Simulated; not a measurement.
# Charge state −2 of S_i (6-fold void) in MgS (F-43m), part 2 of 2

How does the lattice of MgS (F-43m) respond to S_i (6-fold void) at charge −2, and which states lie at the filling edge? The model is a cell of 54 host atoms with 1 S put in.

Plane-wave PAW DFT, r2SCAN and PBEsol; relaxation and single points of a defect supercell at fixed charge in a uniform background.

So far: Starting point; Geometry, r2SCAN.

### Step 3. Single point

Level of this step: plane-wave PAW DFT, r2SCAN; single point of a charged defect supercell on the structure relaxed with r2SCAN; PAW set soft_1.

Defect states can disperse in a cell of this size, so the energy is taken again at a 2×2×2 shifted mesh, on the relaxed structure. This run also reports how far each state near the gap is spread.

The sampling is now a 2×2×2 shifted mesh.

Input file qm2.point/input.yaml:

```yaml
crystal:
  checkpoint: "../qm2.relax.run"
  host: checkpoint
total_charge: -2
basis:
  ecutwfc: 500
  xc_grid: 2
hamiltonian:
  xc: r2scan
  pseudopotentials: { kind: paw, paw: { folder: soft_1 } }
kpoints:
  mp_grid: { grid: [2, 2, 2], shift: [0.5, 0.5, 0.5] }
scf:
  occupations: { method: fermi_dirac, width: 0.01 }
  max_iter: 60
output:
  forces: true
  eigenvalues: true
  charged_corrections:
    epsilon: 4.14
    static_epsilon: 6.73
    defect_position: [0.708333, 0.208333, 0.208333]
  eigenstates: { localisation: true }
  populations: true
  band_densities: [{ bands: [v1, v1] }, { bands: [c1, c1] }]
  write_density: true
  write_potential: true
  volumetric_format: npy
checkpoint:
  read: "../qm2.relax.run"
  write: "../qm2.point.run"
  compress: false
  write_wavefunctions: false
  write_every: 100000
```

The run is started by

```
$ dft run input.yaml --threads 4 --pin off --max-ram 15073MiB --backend cpu --events-out ev --progress --plain --runs-dir out
```

Numbers of over 12 decimals in the logs are rounded to 6 here.

Log:

```text
[...]
crystal.checkpoint: the structure is that of <dir>, a `relax` run, at its step 12: its result, under r2scan at a charge of -2 e; 55 atoms read, 0 with a starting moment; crystal.structure_sha256 for this input is
[...]
Crystal: 55 atoms, lattice volume = 1226.153 Å³
Basis set: ecut = 500 eV, 30923 PW (Γ), exchange–correlation on 180×180×180 points (8 copies of the dense FFT grid, shifted against one another)
Bands: 275, of which v1, the nominal top of the filled ones, is band 220 counted from 1 (219 counted from 0)
Symmetry: 1 space group operations
[...]
k-points: 4 of 8 (time reversal used)
[...]
SCF iter   6: F=-77451.389605 eV  HF=-77451.389605 eV  |F-HF|=2.74e-9  |Δ(HF+E_count)|=   4.16e-8  Δρ=9.03e-7  dr2=1.01e-8  dr2_τ=4.14e-10  ethr=2.27e-11  ⟨swp⟩=21.5  Hψ=10218  notcnv=0
SCF 1 converged in 6 iterations: F = -77451.389605 eV  dr2 = 1.01e-8
[...]
SCF converged after 6 iterations
Free energy (F): -77451.389605 eV
[...]
Internal energy: -77451.389605 eV  (E = F + TS)
E sigma→0 (E₀):  -77451.389605 eV
Fermi energy:    6.070151 eV
[...]
--- Forces (eV/Å), atoms counted from 1 ---
  atom   1  Mg     0.00632288     0.00698579     0.00690365
  atom   2  S     -0.01092835    -0.00142490    -0.00247833
  [... 4 atoms left out ...]
  atom   7  Mg     0.00940364     0.00828959     0.00367100
  [... 19 atoms left out ...]
  atom  27  Mg    -0.01979647     0.01643193     0.01612165
  [... 10 atoms left out ...]
  atom  38  S     -0.02321429    -0.01956415    -0.01997368
  atom  39  Mg     0.01526095    -0.01922449     0.01726721
  atom  40  S      0.00708607     0.01211755     0.01411714
  [... 2 atoms left out ...]
  atom  43  Mg     0.01553720     0.01703826    -0.01939642
  atom  44  S      0.00717913     0.01430388     0.01108660
  atom  45  Mg    -0.01678666    -0.01620932    -0.01601941
  [... 9 atoms left out ...]
  atom  55  S      0.01126549     0.00950788     0.00913096
  max |Σ_I F_I| component: 1.20e-2 eV/Å
--- Charged-cell corrections in eV (Makov–Payne, q = -2.000 e, ε = 4.140 of the electrons, 6.730 with the ions) ---
[...]
E_corr1          = +1.877181  (monopole, q²α_M/2εL)
  F Makov-Payne    = n/a  (the rows are of the electrons' constant alone; dft place-levels tells what screens the charge)
[...]
--- Band table (eV) ---
[...]
[... further k-points left out ...]
--- Löwdin populations: 55 sites ---
  site symbol       q [e]
     0     Mg      8.5696
     1      S      7.3277
  [... 4 atoms left out ...]
     6     Mg      8.5696
  [... 19 atoms left out ...]
    26     Mg      8.5532
  [... 10 atoms left out ...]
    37      S      7.3339
    38     Mg      8.5532
    39      S      7.3343
  [... 2 atoms left out ...]
    42     Mg      8.5532
    43      S      7.3343
    44     Mg      8.5533
  [... 9 atoms left out ...]
    54      S      7.3857
  spilling = 0.007738 (of n_electrons = 440.000000)
--- Band densities, each state counted as filled ---
  window                                       electrons  max residual (eV)  cut levels
  bands: [v1, v1]                               2.000000             1.9e-9           1
  bands: [c1, c1]                               2.000000             4.3e-4           0
```

Elapsed: 2.9 min, on 4 threads of Arm Neoverse V1, shared host; peak memory 7.3 GiB; 11 min of CPU time.

In the SCF lines HF is the Harris–Foulkes energy and dr2 the Hartree energy of the density residual, in eV; the loop may stop once dr2 is under the threshold and the program's other checks hold. Hψ counts applications of the Hamiltonian.

Under r2SCAN at a 2×2×2 shifted mesh the largest force component on this structure is 0.02 eV/Å.

From eigenstates.tsv, first k-point; energies on the run's zero. The participation number counts the atoms that a state is spread over, of 55; bands count from 0.

```
spin  band  energy (eV)  occupation  participation  largest share on  share
both   214        3.064        2.00            8.2               S26   0.20
both   215        3.141        2.00           13.5               S22   0.16
both   216        3.142        2.00           13.2               S38   0.19
both   217        4.638        2.00            4.6               S55   0.44
both   218        4.733        2.00            4.7               S55   0.42
both   219        4.733        2.00            4.7               S55   0.42
both   220        7.343        0.00           50.6               Mg9   0.02
both   221        7.810        0.00           43.4              Mg17   0.04
both   222        7.863        0.00           47.4              Mg19   0.04
both   223        7.863        0.00           47.4              Mg19   0.04
both   224        8.238        0.00           46.1              Mg35   0.04
```

Under r2SCAN at the first k-point of a 2×2×2 shifted mesh, the highest filled state is spread over 5 of 55 atoms, and the lowest empty one, 2.61 eV above it, is spread over 51 of 55 atoms.

Löwdin populations of the atoms near the centre, and their excess over far atoms of the same element, which can also hold differences between inequivalent host sites (the log counts sites from 0):

```
atom  distance from the centre (Å)  electrons  excess
 S55                          1.21      7.386   0.056
Mg45                          2.22      8.553  -0.017
Mg43                          2.24      8.553  -0.017
Mg39                          2.24      8.553  -0.017
 S44                          2.61      7.334   0.005
 S38                          2.61      7.334   0.004
 S40                          2.61      7.334   0.005
Mg27                          3.54      8.553  -0.017
```

Smooth density of the highest filled band in the bc plane at fractional x = 0.708, through the centre, with atoms of Mg and S within 0.45 Å of it.

Ten steps, logarithmic in the rise over the least value, from '0' (-0.02 × 1e-2 Å⁻³) to '9' (4.34 × 1e-2 Å⁻³), each cell a mean:
```
0232123322011222222332011111111011
1111111111111111111221111100000001
1111111111001100001111122110000001
1222211100011111000011234321000001
1123321110011111100011234421110001
1221111110001111100001122212221101
1223211000000110000000111134432111
1112221100000000000000000123332111
1111111110000000000000000112221111
4332111110000000000000000011111123
4432111100000011000000000000001123
3333321110000011110000000000000112
4677754211011111111000000011000112
5799986421012221111000001111110113
3578886432111222100000000111111112
2234443322121111110000000011111111
3334556664430110000000000000000110
2245778887532221100011000000001112
4434678998633443211111110111101123
5665367888634675321111111111111113
5799735777536898631111222122211112
2589974456436899632221123213321122
3347886323324688633432112212221123
3333566432322455434442011111111111
```
Columns run along b (12.0 Å), rows up along c (12.0 Å). Atoms in or near the plane, at fractional coordinates: Mg at (0.00, 0.00), Mg at (0.01, 0.33), Mg at (0.00, 0.67), S at (0.08, 0.75), Mg at (0.33, 0.01), Mg at (0.33, 0.33), S at (0.41, 0.41), Mg at (0.33, 0.66), S at (0.41, 0.75), Mg at (0.67, 0.00), S at (0.75, 0.08), Mg at (0.66, 0.33), S at (0.75, 0.42), Mg at (0.66, 0.67) and more.

Smooth density of the lowest empty band in the bc plane at fractional x = 0.708, through the centre, with atoms of Mg and S within 0.45 Å of it.

Ten even steps from '0' (0.01 × 1e-3 Å⁻³) to '9' (5.51 × 1e-3 Å⁻³), each cell a mean:
```
1001111111000011111110111355665421
1001122222110111112211001468888852
1001112222210012222211000257999975
2111111222221012222211111125789975
3235521122245536532211135433467875
2245741012225866742221015643224554
1025641001111355521111001465201222
0001221011000012210001010012200011
0001111122001112222211001111111100
0011112223210123334332101121111110
0001122223321012344442100122222221
1001112223333212234443112343222211
1111111122236765323332224676322211
0135410011123445521222115654211110
0024420001110136630011002685100110
0000110000000013542111000245311100
0000000000000112333221001123322110
0000000000000012223332111122222211
0000000000000001222222100011222211
0010000000001100112221111111112211
1134200000002442111211135664111211
1125520000001463111111115655211111
0012220000000122100000001233100000
0001110000000001111000000123221010
```
Columns run along b (12.0 Å), rows up along c (12.0 Å). Atoms in or near the plane, at fractional coordinates: Mg at (0.00, 0.00), Mg at (0.01, 0.33), Mg at (0.00, 0.67), S at (0.08, 0.75), Mg at (0.33, 0.01), Mg at (0.33, 0.33), S at (0.41, 0.41), Mg at (0.33, 0.66), S at (0.41, 0.75), Mg at (0.67, 0.00), S at (0.75, 0.08), Mg at (0.66, 0.33), S at (0.75, 0.42), Mg at (0.66, 0.67) and more.

Valence density in the bc plane at fractional x = 0.708, through the centre, with atoms of Mg and S within 0.45 Å of it. It is the smooth field of the valence electrons, not physical close to the nuclei.

Ten steps, logarithmic in the rise over the least value, from '0' (0.03 × 1e0 e/Å³) to '9' (7.32 × 1e0 e/Å³), each cell a mean:
```
9522222112786212222227995222221269
6421100001233110000112463110000014
3332100000123321000001233211000012
3444310000234543210001344442100012
4555542100235555431001345554310012
3555554211134555543111245555532112
3455554322323455553223334555543244
7334444325985334443248963344432389
9522222213898312222127984122221259
4321000001255210000002453100000013
3332100000123321000001233210000012
4554320000234443210001344442100012
4555532100235555421001345555310012
3455543210134555542111245555532111
2344443222223555553223334555542222
7322332226863344443258963344432258
9721222115896212222127983122221148
5421222221354210000002453100000012
2221223322122221000001233211000011
3333222222223333210001345442100012
4554322222223455431001345555310012
4555542111123455543211245555532112
3455543224532355554323334555543233
7344443226984234444348963344433379
```
Columns run along b (12.0 Å), rows up along c (12.0 Å). Atoms in or near the plane, at fractional coordinates: Mg at (0.00, 0.00), Mg at (0.01, 0.33), Mg at (0.00, 0.67), S at (0.08, 0.75), Mg at (0.33, 0.01), Mg at (0.33, 0.33), S at (0.41, 0.41), Mg at (0.33, 0.66), S at (0.41, 0.75), Mg at (0.67, 0.00), S at (0.75, 0.08), Mg at (0.66, 0.33), S at (0.75, 0.42), Mg at (0.66, 0.67) and more.

### Step 4. Single point on the relaxed structure, PBEsol

PBEsol on the same structure is run to see how far the result rests on the functional, though not on the errors that semilocal functionals share; the sampling changes too, to one point at (¼, ¼, ¼), so differences hold both changes. This run also reports how far each state near the gap is spread.

The sampling is now one point at (¼, ¼, ¼).

Input file qm2.pbesol/input.yaml:

```yaml
crystal:
  checkpoint: "../qm2.relax.run"
  host: checkpoint
total_charge: -2
basis:
  ecutwfc: 420
  xc_grid: 2
hamiltonian:
  xc: pbesol
  pseudopotentials: { kind: paw, paw: { folder: soft_1 }, xc_functional: pbe }
kpoints:
  mp_grid: { grid: [1, 1, 1], shift: [0.25, 0.25, 0.25] }
scf:
  occupations: { method: fermi_dirac, width: 0.01 }
  max_iter: 60
output:
  forces: true
  eigenvalues: true
  charged_corrections:
    epsilon: 4.14
    static_epsilon: 6.73
    defect_position: [0.708333, 0.208333, 0.208333]
  eigenstates: { localisation: true }
  populations: true
  band_densities: [{ bands: [v1, v1] }, { bands: [c1, c1] }]
  write_density: true
  write_potential: true
  volumetric_format: npy
checkpoint:
  write: "../qm2.pbesol.run"
  compress: false
  write_wavefunctions: false
  write_every: 100000
```

Log:

```text
[...]
Crystal: 55 atoms, lattice volume = 1226.153 Å³
Basis set: ecut = 420 eV, 23973 PW (Γ), exchange–correlation on 162×162×162 points (8 copies of the dense FFT grid, shifted against one another)
Bands: 275, of which v1, the nominal top of the filled ones, is band 220 counted from 1 (219 counted from 0)
Symmetry: 1 space group operations
[...]
k-points: 1
[...]
SCF iter   1: F=—  HF=-76467.177657 eV  |F-HF|=—  |Δ(HF+E_count)|=         —  Δρ=3.12e-2  dr2=1.39e1  ethr=3.10e-3  ⟨swp⟩=7.0  Hψ=1174  notcnv=0  defer=25
[...]
SCF iter   9: F=-76464.596503 eV  HF=-76464.596503 eV  |F-HF|=5.60e-9  |Δ(HF+E_count)|=   1.30e-7  Δρ=8.74e-7  dr2=1.50e-8  ethr=2.27e-11  ⟨swp⟩=24.0  Hψ=2687  notcnv=0
SCF 1 converged in 9 iterations: F = -76464.596503 eV  dr2 = 1.50e-8
[...]
SCF converged after 9 iterations
Free energy (F): -76464.596503 eV
[...]
atom  45  Mg     0.05907252     0.05960982     0.06004235
  [... 9 atoms left out ...]
  atom  55  S     -0.00447122    -0.00596923    -0.00603414
  max |Σ_I F_I| component: 9.90e-6 eV/Å
[...]
E_corr1          = +1.877181  (monopole, q²α_M/2εL)
[...]
--- Band table (eV) ---
[...]
--- Löwdin populations: 55 sites ---
  site symbol       q [e]
     0     Mg      8.6048
     1      S      7.2893
  [... 4 atoms left out ...]
     6     Mg      8.6038
  [... 19 atoms left out ...]
    26     Mg      8.5890
  [... 10 atoms left out ...]
    37      S      7.2924
    38     Mg      8.5890
    39      S      7.2928
  [... 2 atoms left out ...]
    42     Mg      8.5890
    43      S      7.2928
    44     Mg      8.5895
  [... 9 atoms left out ...]
    54      S      7.3197
  spilling = 0.008202 (of n_electrons = 440.000000)
--- Band densities, each state counted as filled ---
  window                                       electrons  max residual (eV)  cut levels
  bands: [v1, v1]                               2.000000             3.3e-9           1
  bands: [c1, c1]                               2.000000             1.8e-4           0
[key lines of the parts left out:]
Fermi energy:    5.778323 eV
```

Elapsed: 26 s, on 4 threads; peak memory 2 GiB.

Under PBEsol at one point at (¼, ¼, ¼) the largest force component on this structure is 0.11 eV/Å, so it isn't at rest in these settings.

Under PBEsol at one point at (¼, ¼, ¼), the highest filled state is spread over 5 of 55 atoms, and the lowest empty one, 2.02 eV above it, is spread over 52 of 55 atoms.

Smooth density of the highest filled band in the bc plane at fractional x = 0.708, through the centre, with atoms of Mg and S within 0.45 Å of it.

Ten steps, logarithmic in the rise over the least value, from '0' (-0.02 × 1e-2 Å⁻³) to '9' (4.60 × 1e-2 Å⁻³), each cell a mean:
```
1333223321010233321232011111111111
1122211111111011111111110000000001
1222111000011110111111111110000011
1233211100011221001111233211000001
1234421110011222100111233321110011
1222221110000111100011122112211011
1234311100000011100000110123321101
1123332100000111111000000123321111
1222221110000011111100000111211111
4432111110000000000000000011111123
4443211000000000000001100000111112
2332110000000000000001110000001112
5677642110000100000001111111101123
5799975321000000000000111012210123
3578886431100000100000010012211012
2223444321100000000000000001111110
4346665321111100000000000000000110
2257888753112211000011000000000112
4445799986323432100111110111100123
5665479998535664201111221122111113
4799746898636897411111233123211112
3489974577635899623322234324422223
4436886434423688634432123322332124
4443465432432466533442011221121112
```
Columns run along b (12.0 Å), rows up along c (12.0 Å). Atoms in or near the plane, at fractional coordinates: Mg at (0.00, 0.00), Mg at (0.01, 0.33), Mg at (0.00, 0.67), S at (0.08, 0.75), Mg at (0.33, 0.01), Mg at (0.33, 0.33), S at (0.41, 0.41), Mg at (0.33, 0.66), S at (0.41, 0.75), Mg at (0.67, 0.00), S at (0.75, 0.08), Mg at (0.66, 0.33), S at (0.75, 0.42), Mg at (0.66, 0.67) and more.

From the caveats of place-levels on the r2SCAN run of this state at a 2×2×2 shifted mesh, each cut to its opening words:

- charge −2: it parts from the run at its places by a charge that spreads by about 1.7 Å along one vector (1.7 Å or more is wide), by its potential at epsilon 4.14, taken [...]
- charge −2: its displacements don't fall off away from the defect: farther atoms stand 0.013 Å off the host's places

### Step 5. Summary of results

| Quantity | Value |
| --- | --- |
| charge | −2 |
| total moment | none, the run has no spin polarisation |
| energy gained in the first finished relaxation of this state as set up | 5.95 eV, from the start as set up |
| largest displacement from the places given at the start (r2SCAN) | 1.21 Å |
| neighbours of S55 (r2SCAN) | Mg 2.33, Mg 2.33, Mg 2.33, Mg 2.33, S 3.11, S 3.11, S 3.11, S 3.12, S 3.12, S 3.12 Å |
| highest filled state at the first k-point (r2SCAN, 2×2×2 shifted mesh) | spread over 5 of 55 atoms |
| lowest empty state at the first k-point (r2SCAN, 2×2×2 shifted mesh) | 2.61 eV above it, spread over 51 of 55 atoms |
| highest filled state at the first k-point (PBEsol, one point at (¼, ¼, ¼)) | spread over 5 of 55 atoms |
| lowest empty state at the first k-point (PBEsol, one point at (¼, ¼, ¼)) | 2.02 eV above it, spread over 52 of 55 atoms |

**Reading.** At charge −2 the cell relaxes by 5.95 eV from its start (a figure that depends in part on that start) in its first finished relaxation; after the last one (r2SCAN) atoms stand up to 1.21 Å from the places given at the start; at the first k-point (r2SCAN, 2×2×2 shifted mesh) the highest filled state is spread over 5 of 55 atoms and the lowest empty one lies 2.61 eV above it. place-levels (r2SCAN) holds charge −2 at 0 μB, and puts (−1/−2) at 2.93 eV (no change of the lowest state) above the valence top, with a gap of 4.14 eV. The energy fell by 5.954 eV from the randomly displaced start; against the sites as typed, S55 ends farthest off, by 1.21 Å, once the mean shift is taken out. S55 ends 1.21 Å from where it was put, so the defect's name tells the start alone. Against a neutral run at the same places, place-levels reads the difference in charge as wide (1.72 Å where it is widest against the cell, wide from 1.70 Å); the carrier so read can be that of either run. Limits (r2SCAN results): r2SCAN makes the gap too small and tends to spread out bound carriers.

[Logs are printed without paths, hosts, clocks, repeated set-up lines and the standing remarks that a program may print on its own settings, such as how far it seeks lower states.]

[Hosts, paths, dates, database ids (printed as entryN), source tags and the programs' standing remarks are cut or masked in the printed files.]

[A defect's name tells the site on which it was built; relaxed atoms can leave that site.]

[For some hosts the program warned that the k-mesh of the response run may be too coarse for force constants and the static dielectric constant; such warnings are not shown here.]
